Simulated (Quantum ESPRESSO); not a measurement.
# Energy-loss spectra of KF (Carobbiite) at finite momentum

What would EELS show for KF (Carobbiite) at finite q?

Method: DFT, PBE, plane waves with norm-conserving potentials (PseudoDojo), scalar-relativistic, Liouville-Lanczos linear response at finite momentum transfer, in Quantum ESPRESSO 7.5.

Most raw output is cut from this account.

## Step 1: The structure

Symmetry: Fm-3m, No. 225, cubic system. The conventional cell has a = 5.344 Å, b = 5.344 Å, c = 5.344 Å, α = 90.00°, β = 90.00°, γ = 90.00°. K has 6 F at 2.67 Å nearest. F has 6 K at 2.67 Å nearest. Farther neighbours and most contacts between anions are not listed.

## Step 2: Ground state

The self-consistent density comes first; it also tells whether there is a gap, which decides the occupations and the need for a Drude term.

This step: DFT, PBE, plane waves with norm-conserving potentials (PseudoDojo), scalar-relativistic, ground state (Quantum ESPRESSO 7.5).

The input, scf.in:

```
&control
  calculation = 'scf'
  prefix = 'x'
  outdir = './tmp'
  pseudo_dir = './'
  verbosity = 'high'
/
&system
  ibrav = 0
  nat = 2
  ntyp = 2
  ecutwfc = 90
  occupations = 'smearing'
  smearing = 'fd'
  degauss = 0.003675
  nbnd = 12
/
&electrons
  conv_thr = 1e-09
  electron_maxstep = 100
/
ATOMIC_SPECIES
  K 1.0 K.upf
  F 1.0 F.upf
CELL_PARAMETERS angstrom
  0.000000000000 2.671850000000 2.671850000000
  2.671850000000 0.000000000000 2.671850000000
  2.671850000000 2.671850000000 0.000000000000
ATOMIC_POSITIONS crystal
  K 0.000000000000 0.000000000000 0.000000000000
  F 0.500000000000 0.500000000000 0.500000000000
K_POINTS automatic
  7 7 7 0 0 0
```

Command:

```bash
mpirun -n 4 pw.x -nk 4 -in scf.in
```

Run time: 5.3 s. Hardware: 4 MPI ranks of Arm Neoverse V1, shared host; peak memory 0.07 GiB; 21 s of CPU time.

Read-outs, printed or worked out from the files:

| Item | Value |
| --- | --- |
| total energy | -109.6 Ry |
| gap on the k-mesh | 6.198 eV |
| direct gap on the mesh | 6.198 eV |

There is a gap, 6.20 eV on this mesh (points off the mesh can give less).

## Step 3: Ground state with the final occupations

The ground state once more, with the occupations that the first run showed to fit.

Changes to scf.in since step 2:

```diff
@@ -12,6 +12,3 @@
   ecutwfc = 90
-  occupations = 'smearing'
-  smearing = 'fd'
-  degauss = 0.003675
-  nbnd = 12
+  occupations = 'fixed'
 /
```

Command:

```bash
mpirun -n 4 pw.x -nk 4 -in scf.in
```

Elapsed: 4.3 s, on 4 MPI ranks; peak memory 0.07 GiB; 17 s of CPU time.

## Step 4: Loss function, TDDFT

The inverse dielectric function at finite momentum is what electrons and inelastic X-rays measure.

This step: DFT, PBE, plane waves with norm-conserving potentials (PseudoDojo), scalar-relativistic, Liouville-Lanczos linear response at finite momentum transfer (Quantum ESPRESSO 7.5).

The input, eels.in:

```
&lr_input
  prefix = 'x'
  outdir = './tmp'
  restart = .false.
/
&lr_control
  calculator = 'lanczos'
  itermax = 300
  q1 = 0.18041
  q2 = 0.0
  q3 = 0.0
  approximation = 'TDDFT'
  pseudo_hermitian = .true.
/
```

The input, spectrum.in:

```
&lr_input
  prefix = 'x'
  outdir = './tmp'
  eels = .true.
  itermax0 = 300
  itermax = 20000
  extrapolation = 'osc'
  epsil = 0.02205
  units = 1
  start = 0.0
  end = 40
  increment = 0.08
/
```

Command:

```bash
mpirun -n 4 turbo_eels.x -nk 4 -in eels.in
turbo_spectrum.x -in spectrum.in
```

Elapsed: 3.1 min, on 4 MPI ranks; peak memory 0.16 GiB.

Read-outs, printed or worked out from the files:

| Quantity | Value |
| --- | --- |
| f-sum rule violated by | 52.87 % |
| centre of weight of the strongest loss peak in the window | 31.02 eV |

|q| = 0.30 Å⁻¹. The momentum lies along (1.00, 0.00, 0.00); sum at mesh points, not converged in k. The loss function −Im 1/ε(q,E), q = 0.30 Å⁻¹ by energy loss; read off at these points:

| energy loss (eV) | loss function −Im 1/ε(q,E), q = 0.30 Å⁻¹ |
| --- | --- |
| 0.0 | 0 |
| 2.0 | 0.00163 |
| 4.0 | 0.00389 |
| 6.0 | 0.00898 |
| 8.0 | 0.0791 |
| 10.0 | 0.202 |
| 12.0 | 0.263 |
| 14.0 | 0.300 |
| 16.0 | 0.311 |
| 18.0 | 0.299 |
| 20.0 | 0.285 |
| 22.0 | 0.292 |
| 24.0 | 0.343 |
| 26.0 | 0.481 |
| 28.0 | 0.771 |
| 30.0 | 1.08 |
| 30.5 | 1.10 |
| 32.0 | 0.981 |
| 34.0 | 0.737 |
| 36.0 | 0.593 |
| 38.0 | 0.515 |
| 40.0 | 0.437 |

The loss function −Im 1/ε(q,E), q = 0.30 Å⁻¹ has its highest peak at 30.5 eV.

## Step 5: Loss function, RPA

At finite momentum transfer the loss function −Im 1/ε shows plasmons and single-particle transitions.

Changes to eels.in since step 4:

```diff
@@ -11,3 +11,3 @@
   q3 = 0.0
-  approximation = 'TDDFT'
+  approximation = 'RPA_with_CLFE'
   pseudo_hermitian = .true.
```

spectrum.in is that of step 4.

It took 3.1 min on 4 MPI ranks; peak memory 0.17 GiB; 12 min of CPU time.

Numbers from this step:

| Property | Result |
| --- | --- |
| f-sum rule violated by | 56.31 % |
| centre of weight of the strongest loss peak in the window | 31.90 eV |

|q| = 0.30 Å⁻¹. The momentum lies along (1.00, 0.00, 0.00); sum at mesh points, not converged in k. Table of loss function −Im 1/ε(q,E), q = 0.30 Å⁻¹ by energy loss; read off at these points:

| energy loss (eV) | loss function −Im 1/ε(q,E), q = 0.30 Å⁻¹ |
| --- | --- |
| 0 | 0 |
| 1 | 7.3e-4 |
| 2 | 0.00151 |
| 3 | 0.00242 |
| 4 | 0.00358 |
| 5 | 0.00523 |
| 6 | 0.00800 |
| 7 | 0.0145 |
| 8 | 0.0562 |
| 9 | 0.144 |
| 10 | 0.188 |
| 11 | 0.220 |
| 12 | 0.249 |
| 13 | 0.276 |
| 14 | 0.299 |
| 15 | 0.315 |
| 16 | 0.322 |
| 17 | 0.318 |
| 18 | 0.306 |
| 19 | 0.291 |
| 20 | 0.278 |
| 21 | 0.269 |
| 22 | 0.267 |
| 23 | 0.275 |
| 24 | 0.296 |
| 25 | 0.334 |
| 26 | 0.395 |
| 27 | 0.487 |
| 28 | 0.617 |
| 29 | 0.774 |
| 30 | 0.909 |
| 31 | 0.958 |
| 32 | 0.908 |
| 33 | 0.811 |
| 34 | 0.716 |
| 35 | 0.642 |
| 36 | 0.590 |
| 37 | 0.555 |
| 38 | 0.528 |
| 39 | 0.503 |
| 40 | 0.471 |

The centre of weight of the strongest loss peak goes from 31.0 to 31.9 eV, at about the same cost.

## Step 6: Outcome

| Item | Value |
| --- | --- |
| centre of weight of the strongest loss peak in the window (loss function, TDDFT, q = 0.30 per Å) | 31.0 eV |
| centre of weight of the strongest loss peak in the window (loss function, RPA, q = 0.30 per Å) | 31.9 eV |

The centre of weight of the loss peak moves in “loss function, RPA” (+3 %). At q = 0.30 Å⁻¹ the loss function has distinct maxima near 30.5 eV. Heights and fine structure depend on the k-mesh and the broadening typed, and on the length of the Lanczos chain. The window ends at 40 eV, and stronger loss can lie above it. Excitons are missing, and the PBE gap shifts the onset of loss.

[Machine, clock, banner and «Message from routine» lines are left out of the logs.]

[Logs are printed without paths, hosts, clocks, repeated set-up lines and the standing remarks that a program may print on its own settings, such as how far it seeks lower states.]

[Hosts, paths, dates, database ids (printed as entryN), source tags and the programs' standing remarks are cut or masked in the printed files.]
